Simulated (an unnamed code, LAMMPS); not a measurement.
## Site preference of As in place of Si in glassy 72SiO2-6Al2O3-22SrO (mol %) (93 atoms)

Aim: make As in place of Si at several sites of glassy 72SiO2-6Al2O3-22SrO (mol %) (93 atoms), relax each, and compare their energies.

Program: the unnamed code. Level of theory: Kohn-Sham DFT, PBE, PAW (set soft_2), plane waves. Results are calculated unless marked as measured.

## (1) Starting point

The cell holds 93 atoms: 23 Si, 4 Al, 7 Sr and 59 O. Its edges and angles: a = 11.074 Å, b = 11.074 Å, c = 11.074 Å, α = 90.0°, β = 90.0°, γ = 90.0°. 93 atoms (23 Si, 4 Al, 7 Sr, 59 O) placed at random at 2.81 g/cm³, melted at 4000 K for 10 ps at fixed volume with the Morse and Coulomb pair potential with partial charges (Pedone, Malavasi, Menziani, Cormack and Segre, J. Phys. Chem. B 110, 11780 (2006)). Quenched from 4000 K to 300 K at 10 K/ps and fixed volume, held 10 ps at zero pressure, then minimised at fixed cell.

Limits known from the start: The quench rate of 10 K/ps far exceeds what a furnace or splat quench reaches, so expect more defects and frozen-in strain than in a real sample. The network of bonds at the start is that of the classical potential that made the cell, and needn't be the one that DFT or experiment would give. Sampling is at Γ alone, for a cell whose shortest periodic width is 11 Å.

## (2) Single point at the start

The forces at the start show how far the geometry lies from a minimum of this functional.

The input, input.yaml:

```yaml
crystal:
  lattice:
    - [11.07404, 0.0, 0.0]
    - [0.0, 11.07404, 0.0]
    - [0.0, 0.0, 11.07404]
  atoms:
    - { symbol: Si, position: [0.12729, 0.55876, 0.60343] }
    - { symbol: Si, position: [0.72966, 0.11387, 0.06314] }
    - { symbol: Si, position: [0.37875, 0.56299, 0.22281] }
    - { symbol: Si, position: [0.47361, 0.42284, 0.59169] }
    - { symbol: Si, position: [0.08433, 0.20772, 0.29244] }
    - { symbol: Si, position: [0.86122, 0.60518, 0.50081] }
    - { symbol: Si, position: [0.77406, 0.38116, 0.98079] }
    - { symbol: Si, position: [0.72839, 0.35505, 0.48136] }
    - { symbol: Si, position: [0.40649, 0.06458, 0.84426] }
    - { symbol: Si, position: [0.78317, 0.8122, 0.64515] }
    - { symbol: Si, position: [0.64673, 0.94806, 0.43279] }
    - { symbol: Si, position: [0.2385, 0.53692, 0.97552] }
    - { symbol: Si, position: [0.25936, 0.39808, 0.41442] }
    - { symbol: Si, position: [0.42175, 0.34706, 0.86624] }
    - { symbol: Si, position: [0.24033, 0.08647, 0.6183] }
    - { symbol: Si, position: [0.87032, 0.86993, 0.03202] }
    - { symbol: Si, position: [0.05788, 0.33382, 0.02883] }
    - { symbol: Si, position: [0.996, 0.95376, 0.56507] }
    - { symbol: Si, position: [0.81399, 0.15841, 0.32398] }
    - { symbol: Si, position: [0.29367, 0.03233, 0.34919] }
    - { symbol: Si, position: [0.85257, 0.17723, 0.67122] }
    - { symbol: Si, position: [0.22506, 0.78474, 0.25331] }
    - { symbol: Si, position: [0.37414, 0.8463, 0.01175] }
    - { symbol: Al, position: [0.53039, 0.97531, 0.19616] }
    - { symbol: Al, position: [0.0965, 0.30163, 0.75731] }
    - { symbol: Al, position: [0.69067, 0.98808, 0.83369] }
    - { symbol: Al, position: [0.94845, 0.81031, 0.31187] }
    - { symbol: Sr, position: [0.56781, 0.61223, 0.83472] }
    - { symbol: Sr, position: [0.71387, 0.65721, 0.18956] }
    - { symbol: Sr, position: [0.38355, 0.77096, 0.54403] }
    - { symbol: Sr, position: [0.15304, 0.82522, 0.80773] }
    - { symbol: Sr, position: [0.55666, 0.33606, 0.19256] }
    - { symbol: Sr, position: [0.14322, 0.05528, 0.04042] }
    - { symbol: Sr, position: [0.93401, 0.58858, 0.85354] }
    - { symbol: O, position: [0.99111, 0.9111, 0.96946] }
    - { symbol: O, position: [0.06406, 0.25258, 0.15203] }
    - { symbol: O, position: [0.4685, 0.56486, 0.60565] }
    - { symbol: O, position: [0.73872, 0.4428, 0.10384] }
    - { symbol: O, position: [0.33337, 0.97764, 0.94314] }
    - { symbol: O, position: [0.1729, 0.09015, 0.27654] }
    - { symbol: O, position: [0.18374, 0.20638, 0.66802] }
    - { symbol: O, position: [0.7846, 0.67112, 0.61152] }
    - { symbol: O, position: [0.54269, 0.02621, 0.84938] }
    - { symbol: O, position: [0.1439, 0.44532, 0.04543] }
    - { symbol: O, position: [0.33641, 0.03908, 0.71781] }
    - { symbol: O, position: [0.46958, 0.36798, 0.72839] }
    - { symbol: O, position: [0.94798, 0.25872, 0.73772] }
    - { symbol: O, position: [0.594, 0.38581, 0.51787] }
    - { symbol: O, position: [0.76642, 0.98733, 0.99061] }
    - { symbol: O, position: [0.73878, 0.28332, 0.35173] }
    - { symbol: O, position: [0.713, 0.84997, 0.76194] }
    - { symbol: O, position: [0.13271, 0.97781, 0.61501] }
    - { symbol: O, position: [0.32955, 0.44112, 0.29106] }
    - { symbol: O, position: [0.36453, 0.36725, 0.50973] }
    - { symbol: O, position: [0.39204, 0.75667, 0.90724] }
    - { symbol: O, position: [0.08769, 0.76046, 0.25974] }
    - { symbol: O, position: [0.7813, 0.26217, 0.57744] }
    - { symbol: O, position: [0.18841, 0.5016, 0.48395] }
    - { symbol: O, position: [0.33074, 0.57166, 0.0854] }
    - { symbol: O, position: [0.98492, 0.90757, 0.43144] }
    - { symbol: O, position: [0.52096, 0.95966, 0.49471] }
    - { symbol: O, position: [0.48977, 0.87146, 0.08933] }
    - { symbol: O, position: [0.16247, 0.30032, 0.36907] }
    - { symbol: O, position: [0.99074, 0.5929, 0.5612] }
    - { symbol: O, position: [0.86518, 0.69029, 0.38225] }
    - { symbol: O, position: [0.15316, 0.6347, 0.92161] }
    - { symbol: O, position: [0.51077, 0.37732, 0.9704] }
    - { symbol: O, position: [0.51657, 0.56598, 0.23722] }
    - { symbol: O, position: [0.72922, 0.87533, 0.52812] }
    - { symbol: O, position: [0.92729, 0.3772, 0.99111] }
    - { symbol: O, position: [0.95555, 0.18058, 0.34928] }
    - { symbol: O, position: [0.80571, 0.47653, 0.47295] }
    - { symbol: O, position: [0.92607, 0.854, 0.65328] }
    - { symbol: O, position: [0.26694, 0.83266, 0.11687] }
    - { symbol: O, position: [0.19314, 0.67879, 0.63944] }
    - { symbol: O, position: [0.60189, 0.09523, 0.12316] }
    - { symbol: O, position: [0.4069, 0.04951, 0.26516] }
    - { symbol: O, position: [0.26526, 0.88932, 0.34959] }
    [... 9 atom lines left out ...]
    - { symbol: O, position: [0.31286, 0.44727, 0.8844] }
    - { symbol: O, position: [0.28358, 0.08789, 0.48091] }
    - { symbol: O, position: [0.87921, 0.8662, 0.17837] }
    - { symbol: O, position: [0.11247, 0.25731, 0.91692] }
    - { symbol: O, position: [0.74557, 0.46037, 0.86693] }
    - { symbol: O, position: [0.10972, 0.4542, 0.70668] }
kpoints:
  mp_grid: { grid: [1, 1, 1] }
hamiltonian:
  xc: pbe
scf:
  occupations: { method: fermi_dirac, width: 0.025 }
output:
  forces: true
```

Run with:

```sh
> dft run input.yaml --threads 4 --pin off --max-ram 8192MiB --backend cpu --events-out ev --progress --plain --runs-dir out
```

Numbers of over 12 decimals in the logs are rounded to 6 here.

The log of the run:

```text
[...]
Pseudopotentials: kind: paw
Pseudopotential: Si, paw, valence charge 4, recommended cutoff 420 eV (normal), Si.paw
Pseudopotential: Al, paw, valence charge 3, recommended cutoff 420 eV (normal), Al.paw
Pseudopotential: Sr, paw, valence charge 10, recommended cutoff 420 eV (normal), Sr.paw
Pseudopotential: O, paw, valence charge 6, recommended cutoff 420 eV (normal), O.paw
[...]
Crystal: 93 atoms, lattice volume = 1358.058 Å³
Basis set: ecut = 420 eV, 26745 PW (Γ), exchange–correlation on 150×150×150 points (8 copies of the dense FFT grid, shifted against one another)
Bands: 357, of which v1, the nominal top of the filled ones, is band 264 counted from 1 (263 counted from 0)
Symmetry: 1 space group operations
Space group: P1 (ITA 1), of the structure as read, at distance tolerance 1.1e-4 Å
k-points: 1
[...]
Initial density: superposition of atomic densities (neutral atoms: chi_scale 0, normalization atom), corrected by the library's trained network
Initial wavefunctions: pseudopotential atomic-orbital guess
[...]
SCF iter   1: F=—  HF=-75171.037404 eV  |F-HF|=—  |Δ(HF+E_count)|=         —  Δρ=1.86e-3  dr2=4.94e-2  ethr=1.77e-3  ⟨swp⟩=8.0  Hψ=1995  notcnv=0  defer=51
preconditioner: auto → Resta (q_TF=auto, 2.331 Å⁻¹)  ε∞=3.2  [insulator: Δε(μ)=3.024 eV  Ē_g=15.527 eV  σ=0.025 eV  W_gap=1.00  n_scr=256 (ndim 8)  ℏωp=22.8 eV  f_vac=0.147  D(μ)=0.00/eV (n_scr^D=0)  ε∞_Penn≈3.2]
SCF iter   2: F=—  HF=-75171.047247 eV  |F-HF|=—  |Δ(HF+E_count)|=   9.84e-3  Δρ=9.93e-4  dr2=1.22e-2  ethr=9.35e-6  ⟨swp⟩=2.0  Hψ=677  notcnv=0  defer=89
SCF iter   3: F=—  HF=-75171.051863 eV  |F-HF|=—  |Δ(HF+E_count)|=   4.62e-3  Δρ=4.66e-4  dr2=3.74e-3  ethr=2.32e-6  ⟨swp⟩=2.0  Hψ=481  notcnv=0  defer=38
automatic band count: iteration 3 solves 306 bands in place of 357: the levels show a gap, and the empty bands left out lie too high to hold charge; the band table lists the bands solved (type scf.n_extra_bands for more)
SCF iter   4: F=—  HF=-75171.052002 eV  |F-HF|=—  |Δ(HF+E_count)|=   1.40e-4  Δρ=1.29e-4  dr2=2.83e-4  ethr=7.09e-7  ⟨swp⟩=2.0  Hψ=478  notcnv=0  defer=38
SCF iter   5: F=—  HF=-75171.052093 eV  |F-HF|=—  |Δ(HF+E_count)|=   9.04e-5  Δρ=7.99e-5  dr2=7.73e-5  ethr=5.36e-8  ⟨swp⟩=2.0  Hψ=476  notcnv=0  defer=38
SCF iter   6: F=—  HF=-75171.049961 eV  |F-HF|=—  |Δ(HF+E_count)|=   2.13e-3  Δρ=2.42e-5  dr2=7.67e-6  ethr=1.46e-8  ⟨swp⟩=3.0  Hψ=509  notcnv=0  defer=38
SCF iter   7: F=—  HF=-75171.049964 eV  |F-HF|=—  |Δ(HF+E_count)|=   2.87e-6  Δρ=8.49e-6  dr2=1.00e-6  ethr=1.45e-9  ⟨swp⟩=2.0  Hψ=498  notcnv=0  defer=38
SCF iter   8: F=—  HF=-75171.049965 eV  |F-HF|=—  |Δ(HF+E_count)|=   8.09e-7  Δρ=5.98e-6  dr2=4.07e-7  ethr=1.90e-10  ⟨swp⟩=2.0  Hψ=483  notcnv=0  defer=38
SCF iter   9: F=-75171.049965 eV  HF=-75171.049965 eV  |F-HF|=1.14e-8  |Δ(HF+E_count)|=   1.32e-8  Δρ=1.35e-6  dr2=2.38e-8  ethr=1.89e-11  ⟨swp⟩=3.0  Hψ=1085  notcnv=0
SCF 1 converged in 9 iterations: F = -75171.049965 eV  dr2 = 2.38e-8
[...]
SCF converged after 9 iterations
Free energy (F): -75171.049965 eV
Harris-Foulkes:  -75171.049965 eV  (|F-HF|=1.14e-8)
Internal energy: -75171.049965 eV  (E = F + TS)
E sigma→0 (E₀):  -75171.049965 eV
Fermi energy:    5.957262 eV
--- Per-component energies (eV) ---
[...]
Σ components = -75171.049965   (vs F -75171.049965, Δ=0.00e0)
--- Forces (eV/Å), atoms counted from 1 ---
  atom   1  Si    -0.21731630    -1.54278887     0.10337231
  atom   2  Si     0.51778722     0.21644571     1.18666081
  atom   3  Si    -1.94831758     0.10994272    -0.55757082
  atom   4  Si    -0.76518014     0.49118169     0.33560110
[...]
atom  93  O     -0.28158595     0.02961879     0.62066349
  max |Σ_I F_I| component: 4.82e-5 eV/Å
```

Wall time 10 s (4 threads of Arm Neoverse V2, shared host); peak memory 1.6 GiB; 40 s of CPU time.

Reading the cycles: dr2 is the Hartree energy of the density residual (eV), the measure of convergence; HF is the Harris–Foulkes estimate of the energy, which meets the free energy F at convergence.

The r.m.s. force at the start is 0.87 eV/Å.

## (3) Relaxation

With the cell held, the atoms are moved downhill towards a nearby minimum.

The input, input.yaml:

```yaml
crystal:
  lattice:
    - [11.07404, 0.0, 0.0]
    - [0.0, 11.07404, 0.0]
    - [0.0, 0.0, 11.07404]
  atoms:
    [... the 93 atom lines of step 2 ...]
kpoints:
  mp_grid: { grid: [1, 1, 1] }
hamiltonian:
  xc: pbe
scf:
  occupations: { method: fermi_dirac, width: 0.025 }
output:
  forces: true
relax:
  f_tol: 0.05
  max_steps: 120
```

The log of the run:

```text
[...]
Crystal: 93 atoms, lattice volume = 1358.058 Å³
Basis set: ecut = 420 eV, 26745 PW (Γ), exchange–correlation on 150×150×150 points (8 copies of the dense FFT grid, shifted against one another)
Bands: 357, of which v1, the nominal top of the filled ones, is band 264 counted from 1 (263 counted from 0)
Symmetry: 1 space group operations
[...]
k-points: 1
[...]
SCF iter   1: F=—  HF=-75171.037403 eV  |F-HF|=—  |Δ(HF+E_count)|=         —  Δρ=1.86e-3  dr2=4.94e-2  ethr=1.77e-3  ⟨swp⟩=8.0  Hψ=1995  notcnv=0  defer=51
[...]
SCF iter   6: F=-75171.049962 eV  HF=-75171.049961 eV  |F-HF|=8.36e-7  |Δ(HF+E_count)|=   8.04e-6  Δρ=2.36e-5  dr2=7.60e-6  ethr=1.18e-8  ⟨swp⟩=4.0  Hψ=1068  notcnv=0
SCF 1 converged in 6 iterations: F = -75171.049962 eV  dr2 = 7.60e-6
[...]
relax step   1: F+E_penalty+E_count = -75171.04996214 eV  Δ(F+E_penalty+E_count) = +0.000e0 eV  max|allowed force component| = 3.141e0 eV/Å  Δτ_max = 0.0000 Å  (6 SCF iters, dr2 threshold 6.25e-5 eV, accepted)
[...]
relax step   2: F+E_penalty+E_count = -75173.47535743 eV  Δ(F+E_penalty+E_count) = -2.425e0 eV  max|allowed force component| = 1.432e0 eV/Å  Δτ_max = 0.1950 Å  (6 SCF iters, dr2 threshold 1.00e-4 eV, accepted)
[...]
relax step   3: F+E_penalty+E_count = -75174.92066177 eV  Δ(F+E_penalty+E_count) = -1.445e0 eV  max|allowed force component| = 7.815e-1 eV/Å  Δτ_max = 0.1705 Å  (7 SCF iters, dr2 threshold 1.00e-4 eV, accepted)
relax step   4: F+E_penalty+E_count = -75175.47018884 eV  Δ(F+E_penalty+E_count) = -5.495e-1 eV  max|allowed force component| = 4.767e-1 eV/Å  Δτ_max = 0.2000 Å  (7 SCF iters, dr2 threshold 1.00e-4 eV, accepted)
relax step   5: F+E_penalty+E_count = -75175.57234448 eV  Δ(F+E_penalty+E_count) = -1.022e-1 eV  max|allowed force component| = 3.692e-1 eV/Å  Δτ_max = 0.2000 Å  (6 SCF iters, dr2 threshold 6.77e-5 eV, accepted)
relax step   6: F+E_penalty+E_count = -75175.65126570 eV  Δ(F+E_penalty+E_count) = -7.892e-2 eV  max|allowed force component| = 1.606e-1 eV/Å  Δτ_max = 0.2000 Å  (6 SCF iters, dr2 threshold 5.07e-5 eV, accepted)
relax step   7: F+E_penalty+E_count = -75175.61937285 eV  Δ(F+E_penalty+E_count) = +3.189e-2 eV  max|allowed force component| = 4.370e-1 eV/Å  Δτ_max = 0.2000 Å  (8 SCF iters, dr2 threshold 4.88e-6 eV, rejected (line search))
relax step   8: F+E_penalty+E_count = -75175.67720694 eV  Δ(F+E_penalty+E_count) = -2.594e-2 eV  max|allowed force component| = 1.508e-1 eV/Å  Δτ_max = 0.0455 Å  (10 SCF iters, accepted)
relax step   9: F+E_penalty+E_count = -75175.68511762 eV  Δ(F+E_penalty+E_count) = -7.911e-3 eV  max|allowed force component| = 6.034e-2 eV/Å  Δτ_max = 0.0807 Å  (6 SCF iters, dr2 threshold 4.30e-6 eV, accepted)
[...]
relax step  10: F+E_penalty+E_count = -75175.68658071 eV  Δ(F+E_penalty+E_count) = -1.463e-3 eV  max|allowed force component| = 1.596e-2 eV/Å  Δτ_max = 0.0172 Å  (8 SCF iters, accepted)
SCF converged after 8 iterations
Free energy (F): -75175.686581 eV
[...]
Internal energy: -75175.686581 eV  (E = F + TS)
E sigma→0 (E₀):  -75175.686581 eV
Fermi energy:    5.726154 eV
[...]
--- Forces (eV/Å), atoms counted from 1 ---
  atom   1  Si     0.00488576     0.00308003    -0.00089999
  atom   2  Si    -0.00523010    -0.00878370    -0.00506750
  atom   3  Si     0.00555357    -0.00020212    -0.00163346
  atom   4  Si    -0.00079183     0.00082169     0.00167658
  atom   5  Si     0.00189284    -0.00277119    -0.00406765
  atom   6  Si    -0.00118313     0.00892803    -0.00812340
  atom   7  Si     0.00995108     0.00110510    -0.00812250
  atom   8  Si     0.00058893     0.00230156    -0.00283739
  atom   9  Si    -0.00370025    -0.00614571    -0.00792234
  atom  10  Si     0.00521637    -0.00063243    -0.00689141
  atom  11  Si    -0.00618610    -0.00455872    -0.01152810
  atom  12  Si    -0.00545311    -0.00455480    -0.00217532
  atom  13  Si    -0.00191318     0.00348947     0.00490379
  atom  14  Si     0.00946868     0.00487766     0.00562769
[...]
atom  92  O      0.01596218     0.00812825    -0.00124652
  atom  93  O     -0.00339005     0.00004009     0.00562719
  max |Σ_I F_I| component: 7.62e-5 eV/Å
--- Relaxed structure (10 steps of the walk, 9 accepted, 0 SCFs on fresh bases) ---
  F+E_penalty+E_count = -75175.68658071 eV   max|allowed force component| = 1.596e-2 eV/Å
  atoms:
    - { symbol: Si, position: [0.132526, 0.556884, 0.602899] }
    - { symbol: Si, position: [0.733794, 0.117179, 0.069896] }
    - { symbol: Si, position: [0.382162, 0.569369, 0.214988] }
    - { symbol: Si, position: [0.468060, 0.430344, 0.590547] }
[...]
- { symbol: O, position: [0.121071, 0.445753, 0.698651] }
```

The job ended after 85 s (4 threads; peak memory 1.6 GiB; 5.4 min of CPU time).

The relaxation converged after 10 steps, 4.64 eV below its start, with a largest force component of 0.016 eV/Å.

## (4) Single point at the relaxed geometry

The electronic structure is read at the final geometry, in a run of its own.

The input, input.yaml:

```yaml
crystal:
  lattice:
    - [11.07404, 0.0, 0.0]
    - [0.0, 11.07404, 0.0]
    - [0.0, 0.0, 11.07404]
  atoms:
    - { symbol: Si, position: [0.13253, 0.55688, 0.6029] }
    - { symbol: Si, position: [0.73379, 0.11718, 0.0699] }
    - { symbol: Si, position: [0.38216, 0.56937, 0.21499] }
    - { symbol: Si, position: [0.46806, 0.43034, 0.59055] }
    - { symbol: Si, position: [0.07889, 0.21241, 0.29405] }
    - { symbol: Si, position: [0.86322, 0.60577, 0.50616] }
    [... 81 atom lines left out ...]
    - { symbol: O, position: [0.30027, 0.44036, 0.88078] }
    - { symbol: O, position: [0.28583, 0.08783, 0.48438] }
    - { symbol: O, position: [0.87942, 0.85662, 0.18503] }
    - { symbol: O, position: [0.1061, 0.25627, 0.91829] }
    - { symbol: O, position: [0.7432, 0.47313, 0.8749] }
    - { symbol: O, position: [0.12107, 0.44575, 0.69865] }
kpoints:
  mp_grid: { grid: [1, 1, 1] }
hamiltonian:
  xc: pbe
scf:
  occupations: { method: fermi_dirac, width: 0.025 }
output:
  forces: true
  stress: true
  populations: true
  dos:
    method: { smearing: { sigma: 0.15 } }
    de: 0.1
    projected: { site_lists: { Al: [Al], O: [O], Si: [Si], Sr: [Sr] } }
  eigenvalues: true
  write_density: true
  write_potential: true
  volumetric_format: npy
```

The log of the run:

```text
[...]
Crystal: 93 atoms, lattice volume = 1358.058 Å³
Basis set: ecut = 420 eV, 26745 PW (Γ), exchange–correlation on 150×150×150 points (8 copies of the dense FFT grid, shifted against one another)
Bands: 357, of which v1, the nominal top of the filled ones, is band 264 counted from 1 (263 counted from 0)
Symmetry: 1 space group operations
[...]
k-points: 1
[...]
SCF iter   1: F=—  HF=-75175.675027 eV  |F-HF|=—  |Δ(HF+E_count)|=         —  Δρ=1.82e-3  dr2=5.13e-2  ethr=1.77e-3  ⟨swp⟩=8.0  Hψ=1984  notcnv=0  defer=47
[...]
SCF iter   9: F=-75175.686583 eV  HF=-75175.686583 eV  |F-HF|=6.90e-9  |Δ(HF+E_count)|=   3.68e-8  Δρ=1.52e-6  dr2=2.81e-8  ethr=1.89e-11  ⟨swp⟩=19.0  Hψ=3214  notcnv=0
SCF 1 converged in 9 iterations: F = -75175.686583 eV  dr2 = 2.81e-8
[...]
SCF converged after 9 iterations
Free energy (F): -75175.686583 eV
[...]
Internal energy: -75175.686583 eV  (E = F + TS)
E sigma→0 (E₀):  -75175.686583 eV
Fermi energy:    5.726070 eV
[...]
--- Forces (eV/Å), atoms counted from 1 ---
  atom   1  Si     0.00294194     0.00512850    -0.00196640
  atom   2  Si    -0.00236022    -0.00844576    -0.00784197
  atom   3  Si     0.00592263     0.00078863    -0.00374779
  atom   4  Si    -0.00135204     0.00290686     0.00022394
  atom   5  Si     0.00122503    -0.00270611    -0.00502196
  atom   6  Si    -0.00178208     0.00945840    -0.00651749
  atom   7  Si     0.01137228     0.00011471    -0.00738113
  atom   8  Si     0.00150880     0.00344448    -0.00066191
  atom   9  Si     0.00091250    -0.00840275    -0.00714672
  atom  10  Si     0.00668057    -0.00015641    -0.00327269
  atom  11  Si    -0.00739370    -0.00659983    -0.01054892
  atom  12  Si    -0.00610535    -0.00270115    -0.00060342
  atom  13  Si    -0.00393286     0.00164655     0.00150311
  atom  14  Si     0.00855575     0.00376608     0.00729006
[...]
atom  92  O      0.01556615     0.00856833    -0.00209250
  atom  93  O     -0.00292477     0.00084541     0.00540774
  max |Σ_I F_I| component: 1.36e-4 eV/Å
--- Stress (GPa, compression-positive) ---
        0.198709      -0.020764       0.344096
       -0.020765      -0.927144       0.575051
        0.344093       0.575048      -2.364733
  P = ⅓ Tr σ = -1.0311 GPa (-10.311 kbar)
--- Band table (eV) ---
[...]
--- Löwdin populations: 93 sites ---
  site symbol       q [e]
     0     Si      2.3330
     1     Si      2.2988
     2     Si      2.3370
[...]
92      O      6.8476
  spilling = 0.012990 (of n_electrons = 528.000000)
```

Run time: 17 s. Hardware: 4 threads; peak memory 1.7 GiB; 65 s of CPU time.

The run gave:

```
free energy                                      : -75175.6866 eV
free energy per atom                             : -808.3407 eV/atom
SCF cycles                                       : 9
pressure                                         : -1.031 GPa
r.m.s. force component                           : 0.00438 eV/Å
longest force                                    : 0.01789 eV/Å
Fermi energy                                     : 5.726 eV
gap (highest filled to lowest empty level) : 3.606 eV
spilling of the projection                       : 0.01299
```

(Continued in part 2 of 2.)

[Logs are printed without paths, hosts, clocks, repeated set-up lines and the standing remarks that a program may print on its own settings, such as how far it seeks lower states.]

[Hosts, paths, dates, database ids (printed as entryN), source tags and the programs' standing remarks are cut or masked in the printed files.]
